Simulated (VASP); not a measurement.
# GaAs: the rise of the light-hole to conduction transition energy along Γ–L when the gap widens from PBE to r2SCAN-EpsX

Device models of GaAs often take the band shapes from one calculation and the gap from a better one. The two can't be combined freely, because the gap itself controls how steeply the bands leave Γ. A rigid shift of the conduction bands keeps their shape, whereas a constant coupling between the bands changes it. We ask which of the two comes closer for zinc-blende GaAs when PBE is replaced by r2SCAN-EpsX in the same cell, and what the remaining error says about the coupling.

## From the Bloch equation to two bands

For the periodic part of a Bloch function the Hamiltonian is $H(\mathbf k)=e^{-i\mathbf k\cdot\mathbf r}He^{i\mathbf k\cdot\mathbf r}$. To first order in $\mathbf k$ it reads

$$H(\mathbf k)\approx H+\hbar\,\mathbf k\cdot\mathbf v,\qquad \mathbf v=\frac{i}{\hbar}[H,\mathbf r].$$

If the potential is multiplicative, it commutes with $\mathbf r$ and $\mathbf v=\mathbf p/m_0$. Otherwise the potential adds its own part to the velocity.

At Γ the conduction state is s-like and the top of the valence band is a p triplet. We leave out spin-orbit coupling. By symmetry the s state then couples only to the p state parallel to $\mathbf k$, which becomes the light hole. We write $P$ for the size of this coupling per unit of $k$, and define the Kane energy $E_P$ by $P^2=E_P\hbar^2/2m_0$.

The free-electron term and the remote bands add diagonal terms in $k^2$. With $q=\hbar^2k^2/2m_0$ and coefficients $A$ and $B$,

$$H=\begin{pmatrix}E_0+Aq & Pk\\ Pk & Bq\end{pmatrix}.$$

The eigenvalues of a symmetric two-by-two matrix differ by the root of the squared diagonal difference plus four times the squared coupling. With $c=A-B$,

$$T(k)=\sqrt{(E_0+cq)^2+4E_Pq}.$$

The working approximation is that the diagonal terms are alike, $c=0$:

$$T(k)=\sqrt{E_0^2+4E_Pq},\qquad E_P=\frac{T^2-E_0^2}{4q}.$$

For $4E_Pq\ll E_0^2$ the root expands to $T-E_0\approx 2E_Pq/E_0$. Setting this equal to $\hbar^2k^2/2\mu$ gives the reduced mass of electron and light hole,

$$\frac{m_0}{\mu}=\frac{2E_P}{E_0}.$$

## The numbers for GaAs

The starting structure of one or more of the runs came from the Crystallography Open Database. Superscripts A and B denote PBE and r2SCAN-EpsX.

| quantity | symbol | value | unit | origin |
| --- | --- | --- | --- | --- |
| direct gap at Γ, PBE | $E_0^{A}$ | 0.5144 | eV | computed [1] |
| first path point along Γ-L | $k_1$ | 0.1069 | 1/Å | computed [1] |
| transition energy from the light-hole to the conduction band at k₁, PBE | $T^{A}(k_1)$ | 1.810 | eV | computed [1] |
| direct gap at Γ, r2SCAN-EpsX | $E_0^{B}$ | 1.064 | eV | computed [2] |
| share of exact exchange in r2SCAN-EpsX, set from the dielectric constant (context) | $a_x$ | 0.014 | – | computed [2] |
| measured gap of the crystal, as context (direct gap E0 at Gamma from PR) | $E_g^{exp}$ | 1.4180 | eV | measured [3] |

[1] Computed: VASP 6.6.1, plane waves and PAW, Kohn-Sham DFT, PBE.

[2] Computed: VASP 6.6.1, plane waves and PAW, Kohn-Sham DFT, r2SCAN-EpsX.

[3] Measured: "Evidence of valence band perturbations in GaAsN/GaAs(001): A combined variable-angle spectroscopic ellipsometry and modulated photoreflectance investigation" (2008, arXiv:0805.2212); 300 K; modulated photoreflectance, low-field lineshape fit; semi-insulating GaAs(001) reference substrate.

Constants: $\hbar^2/2m_0$ = 3.81 eV Å².

The free-electron energy at the first path point is

$$q=3.81\ \text{eV Å}^2\times(0.1069\ \text{Å}^{-1})^2=0.04354\ \text{eV}.$$

The PBE bands at this point give the effective Kane energy

$$E_P^{A}=\frac{(1.810^2-0.5144^2)\ \text{eV}^2}{4\times0.04354\ \text{eV}}=17.3\ \text{eV}.$$

We now keep this value and insert the wider gap. The coupling term is $4\times17.3\times0.04354=3.013\ \text{eV}^2$, so

$$T^{B}(k_1)=\sqrt{1.064^2+3.013}\ \text{eV}=2.036\ \text{eV},$$

$$\delta T^{B}=(2.036-1.064)\ \text{eV}=972\ \text{meV}.$$

A rigid shift, the scissor correction, would instead preserve the PBE rise:

$$\delta T^{sc}=(1.810-0.5144)\ \text{eV}=1300\ \text{meV}.$$

At the band edge the same constant $E_P$ gives

$$\mu^{A}=\frac{0.5144}{2\times17.3}\,m_0=0.0149\,m_0,\qquad \mu^{B}=\frac{1.064}{2\times17.3}\,m_0=0.0308\,m_0.$$

The wider gap thus doubles the reduced mass. These masses hold only very near Γ: at $k_1$ the coupling term already exceeds the squared gap, and the parabola no longer applies.

| quantity | by hand | reference | unit | hand value less reference |
| --- | --- | --- | --- | --- |
| rise of the transition energy, constant E_P | 972 | 1100 (a) | meV | −128 (−11.6 %) |
| rise of the transition energy, scissor | 1300 | 1100 (a) | meV | +200 (+18.2 %) |

(a) Full calculation, as in [2].

## What the miss says about the coupling

The reference is itself a calculation, the r2SCAN-EpsX bands at the same point. Constant $E_P$ gives too small a rise by 128 meV, and the scissor too large a rise by 200 meV. The constant coupling therefore comes closer, and the two values bracket the computed one. The two-band model correctly predicts that the rise shrinks when the gap opens, but it overstates the shrinkage.

The transition energy in r2SCAN-EpsX is the gap plus the computed rise of 1100 meV. The same inversion as before then gives

$$E_P^{B}=\frac{\left[(1.064+1.100)^2-1.064^2\right]\ \text{eV}^2}{4\times0.04354\ \text{eV}}=20.4\ \text{eV}.$$

The effective Kane energy is therefore 3.1 eV larger than in PBE. Three causes can be weighed.

**Unequal diagonal terms.** If $c$ is not zero, the inversion returns

$$E_P^{\text{eff}}=E_P+\frac{cE_0}{2}+\frac{c^2q}{4}.$$

This number depends on the gap even when the true coupling does not. With the same $E_P$ and $c$ in both calculations, it changes by $c(E_0^B-E_0^A)/2$, or roughly 0.3 eV per unit of $c$. The whole miss would need $c$ near 11. A remote band several eV away, coupled with a Kane energy of roughly 20 eV, contributes only a few units. The higher p-like conduction states also push both of our bands down, so their effects on $c$ partly cancel. We argue that this cause can shift the result by about 1 eV in either direction, but can't supply all of the 3.1 eV.

**Exact exchange.** Its share is only 0.014. This is the inverse of the dielectric constant used in the calculation, about 71, which is far too high for GaAs. A realistic constant would give a larger share, so the bands compared here are close to those of plain r2SCAN. To produce 128 meV directly, the full exchange term would have to change the rise by about 9 eV, which is implausible over so short a step in $k$. The same argument limits the error from the exchange operator on the coarse mesh, from which the path points are calculated.

**The meta-GGA potential.** r2SCAN depends on the kinetic-energy density, and its potential therefore contains derivatives acting on the orbital, much like a position-dependent inverse mass. It does not commute with $\mathbf r$ and changes the velocity directly. This is the most likely main cause, though the comparison does not separate it from a change in the orbitals themselves.

For GaAs, then, the PBE coupling does not carry over unchanged: r2SCAN-EpsX opens the gap and, most probably, also strengthens the coupling between the s-like and p-like states. The value 20.4 eV is an effective one for this $k$ and this model, not a measured Kane energy. In the real crystal spin-orbit coupling mixes the p states near Γ, and the measured gap is wider than both computed ones, so the band-edge masses above should not be used as device parameters.

Measured cost of this study's runs, whether or not they are used above (VASP, SCF and bands, GaAs, 2 atoms, cutoff 350 eV), all on 4 MPI ranks of AMD EPYC 7R43 (Zen 3), shared host:

| level | k-mesh | wall time |
| --- | --- | --- |
| PBE | 6×6×6 | 12 s |
| – | 5×5×5 | 15 min |
